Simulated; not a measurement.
# Calculated records

```
! title: CaSe (Fm-3m): phonons and vibrational spectra
! method: DFT PBE, scalar-relativistic, plane waves, PAW
! program: unnamed code
! settings of one run: cutoff 420 eV, 8×8×8 k-mesh, 4×4×4 q-mesh, fixed occupations
! cost: 5 runs, 2.8 min in all on 4 threads of Arm Neoverse V1, shared host (the runs of this entry)
! notes: The database entry behind the starting cell differs from later determinations by our own check (0.1 to 0.3 % short, probably kX units). With the macroscopic field of the longitudinal modes the top of the zone-centre spectrum lies at 253 cm⁻¹, against 169 cm⁻¹ without it. These are harmonic frequencies at zero temperature: anharmonic shifts, linewidths and thermal expansion are left out.
! space group after relaxation (within 0.01 Å): Fm-3m
! volume per atom: 26.4 Å³
! gap on the k-mesh: 2.08 eV
! highest optical mode at the zone centre (no LO-TO term): 169 cm⁻¹
! top of the zone-centre spectrum with the field: 253 cm⁻¹
! lowest optical zone-centre mode: 169 cm⁻¹
! mean high-frequency dielectric constant: 5.62
! mean static dielectric constant: 12.5
! largest Born charge (third of the trace): 2.38 e
! lowest mode on the q mesh (acoustic modes at Γ apart): 61.9 cm⁻¹
! highest frequency on the path or at a solved wavevector: 253 cm⁻¹
! zero-point energy per atom: 26.7 meV
! heat capacity at 300 K: 23.9 J/(mol atoms K)
! vibrational entropy at 300 K: 36.2 J/(mol atoms K)
! Debye temperature (second moment): 280 K
! imaginary modes on the 4×4×4 q mesh: none
CELL_PARAMETERS angstrom
0.00000 2.97897 2.97897
2.97897 0.00000 2.97897
2.97897 2.97897 0.00000
ATOMIC_POSITIONS crystal
Ca 0.00000 0.00000 0.00000
Se 0.50000 0.50000 0.50000
```

[Logs are printed without paths, hosts, clocks, repeated set-up lines and the standing remarks that a program may print on its own settings, such as how far it seeks lower states.]

[Hosts, paths, dates, database ids (printed as entryN), source tags and the programs' standing remarks are cut or masked in the printed files.]
